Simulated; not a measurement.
# The substitutional impurity Sb_C in C (Fd-3m) at charge −1

One charge state (−1) of a substitutional impurity in C (Fd-3m), run in a cell of 128 host atoms with 1 C taken out and 1 Sb put in.

Method: plane-wave PAW DFT, PBEsol; relaxation and single points of a defect supercell at fixed charge in a uniform background.

### Step 1. The structure

The cell holds 128 atoms: 127 C and 1 Sb. Cell: a = 10.052 Å, b = 10.052 Å, c = 10.052 Å, α = 60.0°, β = 60.0°, γ = 60.0°. It derives from C (space group Fd-3m). Nearest the centre at fractional (0.500, 0.500, 0.500): Sb85 at 0.00 Å, C86 at 1.54 Å, C84 at 1.54 Å, C78 at 1.54 Å, C54 at 1.54 Å, C87 at 2.51 Å, C83 at 2.51 Å, C79 at 2.51 Å. The cell carries charge −1.

The host's dielectric constants go in as inputs: 5.87 for the electrons alone, 5.87 with the ions, from a response run on this crystal (DFPT, PBEsol) at that run's own cell.

The cell's shortest repeat is 10.1 Å.

### Step 2. Geometry, PBEsol

Each atom starts 0.05 Å or so off its site in a random direction: a symmetric start keeps its symmetry, and would miss off-centre moves and Jahn–Teller distortions. Forces are taken at one point at (¼, ¼, ¼). The cell holds 1 electron more than the neutral one, with a uniform background that keeps it neutral on the whole.

The input, qm1.relax/input.yaml:

```yaml
crystal:
  lattice:
    - [0.0, 1.77688093, 1.77688093]
    - [1.77688093, 0.0, 1.77688093]
    - [1.77688093, 1.77688093, 0.0]
  atoms:
    - { symbol: C, position: [0.0, 0.0, 0.0] }
    - { symbol: C, position: [0.25, 0.25, 0.25] }
  supercell: [4, 4, 4]
  defects: [{ substitution: { at: 84, symbol: Sb } }]
total_charge: -1
basis:
  ecutwfc: 420
  xc_grid: 2
hamiltonian:
  xc: pbesol
  pseudopotentials: { kind: paw, paw: { folder: soft_1 }, xc_functional: pbe }
kpoints:
  mp_grid: { grid: [1, 1, 1], shift: [0.25, 0.25, 0.25] }
scf:
  occupations: { method: fixed }
  max_iter: 60
output:
  forces: true
  charged_corrections: { epsilon: 5.87, static_epsilon: 5.87 }
relax:
  f_tol: 0.02
  max_steps: 80
  random_displacement: { amplitude: 0.05, seed: 3032 }
checkpoint:
  write: "../qm1.relax.run"
  compress: false
  write_wavefunctions: true
  write_every: 100000
```

The run is started by

```
$ dft run input.yaml --threads 4 --pin off --max-ram 7536MiB --backend cpu --events-out ev --progress --plain --runs-dir out
```

Numbers of over 12 decimals in the logs are rounded to 6 here.

Output:

```text
[... repeated set-up lines and file paths are left out, and long positions are rounded to six places ...]
Engine: dft, x86_64-unknown-linux-gnu
Pseudopotentials: kind: paw
Pseudopotential: C, paw, valence charge 4, recommended cutoff 420 eV (normal), soft_1/C.paw
Pseudopotential: Sb, paw, valence charge 15, recommended cutoff 420 eV (normal), soft_1/Sb.paw
Functional definition: PBEsol
  exchange = pbesol_x
  correlation = pbesol_c
Crystal: 128 atoms, lattice volume = 718.100 Å³
Basis set: ecut = 420 eV, 14163 PW (Γ), exchange–correlation on 144×144×144 points (8 copies of the dense FFT grid, shifted against one another)
Bands: 390, of which v1, the nominal top of the filled ones, is band 262 counted from 1 (261 counted from 0)
Symmetry: 1 space group operations
k-points: 1
Non-local potential: C, projectors of the file, l = 0: 2, l = 1: 2, l = 2: 1
Non-local potential: Sb, projectors of the file, l = 0: 2, l = 1: 2, l = 2: 2, l = 3: 1
PAW form: soft (Blöchl's): semilocal exchange-correlation on the pseudo side does not see the compensation charge
PAW frozen core: C, regenerated for the run's functional, and the local potential with it (the file was generated under x = pbe(κ = 0.804, μ = 0.219515), c = pbe(β = 0.066725))
PAW frozen core: Sb, regenerated for the run's functional, and the local potential with it (the file was generated under x = pbe(κ = 0.804, μ = 0.219515), c = pbe(β = 0.066725))
PAW one-centre angular grid: C, 110 points (default); XC on 64 Gauss nodes
PAW one-centre angular grid: Sb, 590 points (default); XC on 64 Gauss nodes
Initial density: superposition of atomic densities (chi_scale 0.1, normalization cell, long waves kept (reshape's long-wave potential 0.25 eV rms))
Initial wavefunctions: pseudopotential atomic-orbital guess
Functional: x = pbesol(κ = 0.804, μ = 0.123457), c = pbesol(β = 0.046)
SCF iter   1: F=—  HF=-37711.364206 eV  |F-HF|=—  |Δ(HF+E_count)|=         —  Δρ=1.47e-1  dr2=1.19e2  ethr=3.10e-3  ⟨swp⟩=5.0  Hψ=1323  notcnv=0  defer=125
preconditioner: auto → Resta (q_TF=auto, 2.589 Å⁻¹)  ε∞=4.3  [insulator: Δε(μ)=0.067 eV  Ē_g=17.221 eV  n_scr=180 (ndim 8)  ℏωp=31.4 eV  f_vac=0.000  ε∞_Penn≈4.3]
SCF iter   2: F=—  HF=-37679.864205 eV  |F-HF|=—  |Δ(HF+E_count)|=    3.15e1  Δρ=7.69e-2  dr2=3.07e1  ethr=3.10e-3  ⟨swp⟩=3.0  Hψ=674  notcnv=0  defer=123
SCF iter   3: F=—  HF=-37668.355033 eV  |F-HF|=—  |Δ(HF+E_count)|=    1.15e1  Δρ=1.32e-2  dr2=1.93e0  ethr=3.10e-3  ⟨swp⟩=3.0  Hψ=538  notcnv=0  defer=124
SCF iter   4: F=—  HF=-37668.074671 eV  |F-HF|=—  |Δ(HF+E_count)|=   2.80e-1  Δρ=4.15e-3  dr2=9.11e-2  ethr=3.69e-4  ⟨swp⟩=3.0  Hψ=667  notcnv=0  defer=125
SCF iter   5: F=—  HF=-37668.105719 eV  |F-HF|=—  |Δ(HF+E_count)|=   3.10e-2  Δρ=1.39e-3  dr2=1.79e-2  ethr=1.74e-5  ⟨swp⟩=5.0  Hψ=688  notcnv=0  defer=126
SCF iter   6: F=—  HF=-37668.106815 eV  |F-HF|=—  |Δ(HF+E_count)|=   1.10e-3  Δρ=2.29e-4  dr2=3.09e-4  ethr=3.41e-6  ⟨swp⟩=3.0  Hψ=404  notcnv=0  defer=126
SCF iter   7: F=—  HF=-37668.106353 eV  |F-HF|=—  |Δ(HF+E_count)|=   4.61e-4  Δρ=8.71e-5  dr2=3.19e-5  ethr=5.89e-8  ⟨swp⟩=2.0  Hψ=652  notcnv=0  defer=126
SCF iter   8: F=-37668.106363 eV  HF=-37668.106363 eV  |F-HF|=5.62e-7  |Δ(HF+E_count)|=   9.97e-6  Δρ=1.79e-5  dr2=2.06e-6  ethr=1.91e-9  ⟨swp⟩=6.0  Hψ=1269  notcnv=0
SCF 1 converged in 8 iterations: F = -37668.106363 eV  dr2 = 2.06e-6
  greatest PAW one-centre occupation: 1.002 electrons in one spin orbital (limit 2), on the Sb atom at site 84 (counted from 0), in its partial waves of l = 2
relax step   1: F+E_penalty+E_count = -37668.10636274 eV  Δ(F+E_penalty+E_count) = +0.000e0 eV  max|allowed force component| = 2.804e1 eV/Å  Δτ_max = 0.0000 Å  (8 SCF iters, dr2 threshold 1.00e-5 eV, accepted)
[... the SCF cycles and remarks between the steps are left out from here to the last step ...]
relax step   2: F+E_penalty+E_count = -37688.87155183 eV  Δ(F+E_penalty+E_count) = -2.077e1 eV  max|allowed force component| = 8.571e0 eV/Å  Δτ_max = 0.1978 Å  (5 SCF iters, dr2 threshold 1.00e-4 eV, accepted)
relax step   3: F+E_penalty+E_count = -37695.28825505 eV  Δ(F+E_penalty+E_count) = -6.417e0 eV  max|allowed force component| = 9.453e-1 eV/Å  Δτ_max = 0.1936 Å  (6 SCF iters, dr2 threshold 1.00e-4 eV, accepted)
relax step   4: F+E_penalty+E_count = -37695.66563096 eV  Δ(F+E_penalty+E_count) = -3.774e-1 eV  max|allowed force component| = 6.641e-1 eV/Å  Δτ_max = 0.0471 Å  (5 SCF iters, dr2 threshold 5.58e-5 eV, accepted)
relax step   5: F+E_penalty+E_count = -37695.24043647 eV  Δ(F+E_penalty+E_count) = +4.252e-1 eV  max|allowed force component| = 1.712e0 eV/Å  Δτ_max = 0.1737 Å  (6 SCF iters, dr2 threshold 2.76e-5 eV, rejected (line search))
relax step   6: F+E_penalty+E_count = -37695.83905588 eV  Δ(F+E_penalty+E_count) = -1.734e-1 eV  max|allowed force component| = 4.391e-1 eV/Å  Δτ_max = 0.0504 Å  (7 SCF iters, accepted)
relax step   7: F+E_penalty+E_count = -37695.75380290 eV  Δ(F+E_penalty+E_count) = +8.525e-2 eV  max|allowed force component| = 9.389e-1 eV/Å  Δτ_max = 0.1000 Å  (5 SCF iters, dr2 threshold 8.43e-5 eV, rejected (line search))
relax step   8: F+E_penalty+E_count = -37695.88193506 eV  Δ(F+E_penalty+E_count) = -4.288e-2 eV  max|allowed force component| = 1.807e-1 eV/Å  Δτ_max = 0.0383 Å  (7 SCF iters, accepted)
relax step   9: F+E_penalty+E_count = -37695.87227146 eV  Δ(F+E_penalty+E_count) = +9.664e-3 eV  max|allowed force component| = 5.020e-1 eV/Å  Δτ_max = 0.0500 Å  (5 SCF iters, dr2 threshold 5.52e-6 eV, rejected (line search))
relax step  10: F+E_penalty+E_count = -37695.88930160 eV  Δ(F+E_penalty+E_count) = -7.367e-3 eV  max|allowed force component| = 1.870e-1 eV/Å  Δτ_max = 0.0201 Å  (6 SCF iters, accepted)
relax step  11: F+E_penalty+E_count = -37695.88889907 eV  Δ(F+E_penalty+E_count) = +4.025e-4 eV  max|allowed force component| = 9.516e-2 eV/Å  Δτ_max = 0.0102 Å  (4 SCF iters, dr2 threshold 5.92e-6 eV, rejected (line search))
relax step  12: F+E_penalty+E_count = -37695.89023837 eV  Δ(F+E_penalty+E_count) = -9.368e-4 eV  max|allowed force component| = 2.942e-2 eV/Å  Δτ_max = 0.0050 Å  (5 SCF iters, accepted)
relax step  13: F+E_penalty+E_count = -37695.88785321 eV  Δ(F+E_penalty+E_count) = +2.385e-3 eV  max|allowed force component| = 8.784e-2 eV/Å  Δτ_max = 0.0125 Å  (6 SCF iters, rejected (line search))
SCF iter   1: F=—  HF=-37695.892062 eV  |F-HF|=—  |Δ(HF+E_count)|=         —  Δρ=6.81e-4  dr2=4.20e-3  ethr=7.91e-6  ⟨swp⟩=5.0  Hψ=739  notcnv=0  defer=126
SCF iter   2: F=—  HF=-37695.891187 eV  |F-HF|=—  |Δ(HF+E_count)|=   8.75e-4  Δρ=3.04e-4  dr2=3.80e-4  ethr=8.01e-7  ⟨swp⟩=2.0  Hψ=660  notcnv=0  defer=126
SCF iter   3: F=—  HF=-37695.891079 eV  |F-HF|=—  |Δ(HF+E_count)|=   1.07e-4  Δρ=1.02e-4  dr2=4.49e-5  ethr=7.26e-8  ⟨swp⟩=2.0  Hψ=529  notcnv=0  defer=123
SCF iter   4: F=—  HF=-37695.890371 eV  |F-HF|=—  |Δ(HF+E_count)|=   7.08e-4  Δρ=1.59e-5  dr2=1.09e-6  ethr=8.58e-9  ⟨swp⟩=3.0  Hψ=530  notcnv=0  defer=123
SCF iter   5: F=-37695.890371 eV  HF=-37695.890371 eV  |F-HF|=3.93e-8  |Δ(HF+E_count)|=   9.19e-8  Δρ=3.82e-6  dr2=9.38e-8  ethr=1.91e-11  ⟨swp⟩=5.0  Hψ=1227  notcnv=0
SCF 14 converged in 5 iterations: F = -37695.890371 eV  dr2 = 9.38e-8
relax step  14: F+E_penalty+E_count = -37695.89037112 eV  Δ(F+E_penalty+E_count) = -1.327e-4 eV  max|allowed force component| = 5.218e-3 eV/Å  Δτ_max = 0.0024 Å  (5 SCF iters, accepted)
NSCF: frozen V_eff on 1 k-points
the band table was solved once a step of the walk had ended and its energy, with any forces and stress, was formed, with the checks that follow a solve (1811 applications of the Hamiltonian). They found nothing against the state; [...]
SCF converged after 5 iterations
Free energy (F): -37695.890371 eV
Harris-Foulkes:  -37695.890371 eV  (|F-HF|=3.93e-8)
Internal energy: -37695.890371 eV  (E = F + TS)
E sigma→0 (E₀):  -37695.890371 eV
Fermi energy:    18.026351 eV
--- Per-component energies (eV) ---
  E_band       = 2367.228743
  E_kinetic    = 11714.068996
  E_local      = -8257.568524  (includes V_loc(G=0)·N_el)
  E_nonlocal   = 3329.939596
  E_hartree    = 2275.192760
  E_xc         = -6160.825168
  E_vxc        = -7604.179866  (∫ρ·V_xc dr)
  E_paw        = -16682.354367  (= ΣΔE_a)
  E_vpaw       = -1365.417882  (= ΣTr[D̂ρ^β])
  E_aug_tail   = 0.002723  (compensation charges beyond the density's cutoff)
  E_ewald      = -23917.358005
  E_core_change = 3.011617  (= ΣΔE_core)
  E_smearing   = -0.000000  (= −TS)
  E_closure    = 0.000000  (closes the sum)
  E_deformation_potential = -22.269332  (in the stress; not in F)
  Σ components = -37695.890371   (vs F -37695.890371, Δ=0.00e0)
--- Forces (eV/Å), atoms counted from 1 ---
  atom   1  C     -0.00030535    -0.00043662    -0.00122843
  atom   2  C     -0.00055153    -0.00033366    -0.00093110
  [... 50 atoms left out ...]
  atom  53  C      0.00041592     0.00244562     0.00075936
  atom  54  C      0.00107388     0.00375126     0.00001985
  atom  55  C     -0.00094390    -0.00276852     0.00258952
  [... 22 atoms left out ...]
  atom  78  C      0.00379728     0.00126670     0.00050767
  [... 4 atoms left out ...]
  atom  83  C     -0.00064823    -0.00085493     0.00051574
  atom  84  C      0.00390028     0.00432609    -0.00521927
  atom  85  Sb     0.00078857     0.00182186     0.00485012
  atom  86  C      0.00389178     0.00412312     0.00205405
  [... 22 atoms left out ...]
  atom 109  C      0.00339236    -0.00214643     0.00148546
  [... 7 atoms left out ...]
  atom 117  C      0.00193659    -0.00117360    -0.00294225
  [... 11 atoms left out ...]
  max |Σ_I F_I| component: 1.04e-4 eV/Å
--- Charged-cell corrections in eV (Makov–Payne, q = -1.000 e, ε = 5.870) ---
  F (periodic)     = -37695.890371  (uncorrected; the corrections below are reported, never added to it)
  E_corr1          = +0.395605  (monopole, q²α_M/2εL)
  F Makov-Payne    = -37695.494766  (F + E_corr1; no measured alignment; for a localised charge, not one spread in a band: unchecked)
  no potential alignment in this run, which stands beside a crystal: run the host's input off dft write-host-input, and read the two finished runs by dft place-levels (neither reads a slab, a wire or a sheet, whose cell leaves a vacuum)
--- Band table (eV) ---
  k-point 0: bands = ["-14.7726", "-14.7724", "-14.6819", "-14.5508", [... 382 left out ...] "24.7568", "24.7890", "24.8129", "24.8132"]
--- Relaxed structure (14 steps of the walk, 9 accepted, 0 SCFs on fresh bases) ---
  F+E_penalty+E_count = -37695.89037112 eV   max|allowed force component| = 5.218e-3 eV/Å
  atoms:
    - { symbol: C, position: [0.000512, 0.000357, -0.000887] }
    - { symbol: C, position: [0.063122, 0.062969, 0.061725] }
    [... 50 atoms left out ...]
    - { symbol: C, position: [0.241366, 0.502465, 0.501222] }
    - { symbol: C, position: [0.265591, 0.580837, 0.579601] }
    - { symbol: C, position: [0.238796, 0.503691, 0.756460] }
    [... 22 atoms left out ...]
    - { symbol: C, position: [0.580991, 0.265435, 0.579601] }
    [... 4 atoms left out ...]
    - { symbol: C, position: [0.502621, 0.502465, 0.239977] }
    - { symbol: C, position: [0.581004, 0.580851, 0.264176] }
    - { symbol: Sb, position: [0.495214, 0.495060, 0.493816] }
    - { symbol: C, position: [0.573133, 0.572980, 0.571736] }
    [... 22 atoms left out ...]
    - { symbol: C, position: [0.757844, 0.238636, 0.502462] }
    [... 7 atoms left out ...]
    - { symbol: C, position: [0.754856, 0.500835, 0.499589] }
    [... 11 atoms left out ...]
```

It took 6.3 min on 4 threads of AMD EPYC 7571, shared host; peak memory 2 GiB.

Step by step:

```tsv
step	energy less that of the first step (eV)	largest force component (eV/Å)
1	0.0000	28.0397
2	-20.7652	8.5706
3	-27.1819	0.9453
4	-27.5593	0.6641
5	-27.1341	1.7124
6	-27.7327	0.4391
7	-27.6474	0.9389
8	-27.7756	0.1807
9	-27.7659	0.5020
10	-27.7829	0.1870
11	-27.7825	0.0952
12	-27.7839	0.0294
13	-27.7815	0.0878
14	-27.7840	0.0052
```

Relaxation steps 5, 7, 9, 11, 13 were tried and not accepted.

The atoms that moved most (Å, from the sites as typed, ahead of the random displacement, the mean shift of all atoms taken out):

```tsv
atom	dx	dy	dz	length
C84	-0.208	-0.208	0.257	0.391
C78	-0.208	0.256	-0.208	0.391
C54	0.256	-0.208	-0.208	0.391
C86	0.145	0.145	0.145	0.251
Sb85	-0.074	-0.074	-0.074	0.129
C109	-0.059	0.077	-0.030	0.101
C61	0.077	-0.059	-0.030	0.101
C55	0.077	-0.030	-0.059	0.101
```

The largest force component ends at 0.0052 eV/Å, within the tolerance of 0.02 eV/Å. The energy fell by 27.78 eV, counted from the randomly displaced start.

Neighbours of Sb85 at the end:

```tsv
atom	distance (Å)
C54	1.891
C78	1.891
C84	1.892
C86	1.918
C83	2.479
C53	2.479
C77	2.479
C91	2.612
C115	2.612
C61	2.612
C109	2.612
C55	2.612
C79	2.612
C93	2.669
C117	2.669
C87	2.669
```

(Continued in part 2 of 2.)

[Logs are printed without paths, hosts, clocks, repeated set-up lines and the standing remarks that a program may print on its own settings, such as how far it seeks lower states.]

[Hosts, paths, dates, database ids (printed as entryN), source tags and the programs' standing remarks are cut or masked in the printed files.]

[A defect's name tells the site on which it was built; relaxed atoms can leave that site.]

[For some hosts the program warned that the k-mesh of the response run may be too coarse for force constants and the static dielectric constant; such warnings are not shown here.]
